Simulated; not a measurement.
## Liquid aqueous KCl at 298 K (187 atoms): a reference run and its variants

Density of this cell: 1.17 g/cm³. The cell holds 187 atoms: 59 O, 118 H, 5 K and 5 Cl. Its edges and angles: a = 12.675 Å, b = 12.675 Å, c = 12.675 Å, α = 90.0°, β = 90.0°, γ = 90.0°. 59 H2O, 5 K+, 5 Cl- placed at random, at 1.17 g/cm³; overlaps pushed apart, then 10 ps at 398 K with Joung-Cheatham ions (J. Phys. Chem. B 112, 9020 (2008)); SPC/E water (Berendsen, Grigera and Straatsma, J. Phys. Chem. 91, 6269 (1987)). Snapshot after 20 ps at 298 K and fixed volume. The starting density is a measured one.

Geometry: as built.

Reference run: Kohn-Sham DFT, PBE, PAW (set soft_2), plane waves, cutoff 420 eV, Γ point, gaussian smearing of 0.025 eV.

| Quantity | Value |
| --- | --- |
| r.m.s. force component | 0.5489 eV/Å |
| pressure | -1.233 GPa |
| gap (highest filled to lowest empty level) | 3.716 eV |
| SCF cycles | 9 |
| time | 10 s on 16 threads of Arm Neoverse V2, shared host |

**Question.** The same geometry is run again with each of these changes. How far do the results move, and how long does each run take?
- cutoff 500 eV
- JTH PAW set (1380 eV)
- functional revPBE
- functional PBE0
- cutoff 300 eV
- dispersion D3(BJ)+ATM

Each row is set against the plane-wave reference (Kohn-Sham DFT, PBE, PAW (set soft_2), plane waves; r.m.s. force component 0.549 eV/Å). Energies are set beside the reference only for runs with its functional, potentials and electron count. The program adds a Pulay correction for the finite basis to its stress, so pressure follows the cutoff otherwise than in a code without one. Times are for 16 threads of Arm Neoverse V2, shared host. The reference's time includes grids, which some other runs skip.

```csv
run,"Δ force, r.m.s. (meV/Å)",share of r.m.s. force (%),Δ energy (meV/atom),Δ pressure (GPa),Δ gap (eV),cycles,time,host memory (GiB)
reference,-,-,-,-,-,9,10 s,3.0
cutoff 500 eV,5.88,1.07,-3.86,-0.0319,8.0e-4,9,12 s,3.7
JTH PAW set (1380 eV),25.8,4.69,-,0.139,-0.0064,12,66 s,17
functional revPBE,52.0,9.48,-,0.979,0.226,9,9.9 s,3.0
functional PBE0,349,63.6,-,-2.05,2.57,16,2.4 min,7.3
cutoff 300 eV,18.3,3.34,176,-0.132,-0.0417,10,6.7 s,2.0
dispersion D3(BJ)+ATM,3.18,0.579,-,-0.619,0,9,10 s,3.0
```

Among the changes of functional, dispersion, potentials or spin set against this reference, functional PBE0 moves the forces most, by 349 meV/Å r.m.s. (64 %). Among numerical settings the force difference runs from 5.9 meV/Å (cutoff 500 eV) to 18 meV/Å (cutoff 300 eV). The tighter setting cutoff 500 eV moves forces by 1.1 %, so the reference isn't converged in that respect. The gap changes by +2.57 eV with PBE0. 

[Logs are printed without paths, hosts, clocks, repeated set-up lines and the standing remarks that a program may print on its own settings, such as how far it seeks lower states.]

[Hosts, paths, dates, database ids (printed as entryN), source tags and the programs' standing remarks are cut or masked in the printed files.]
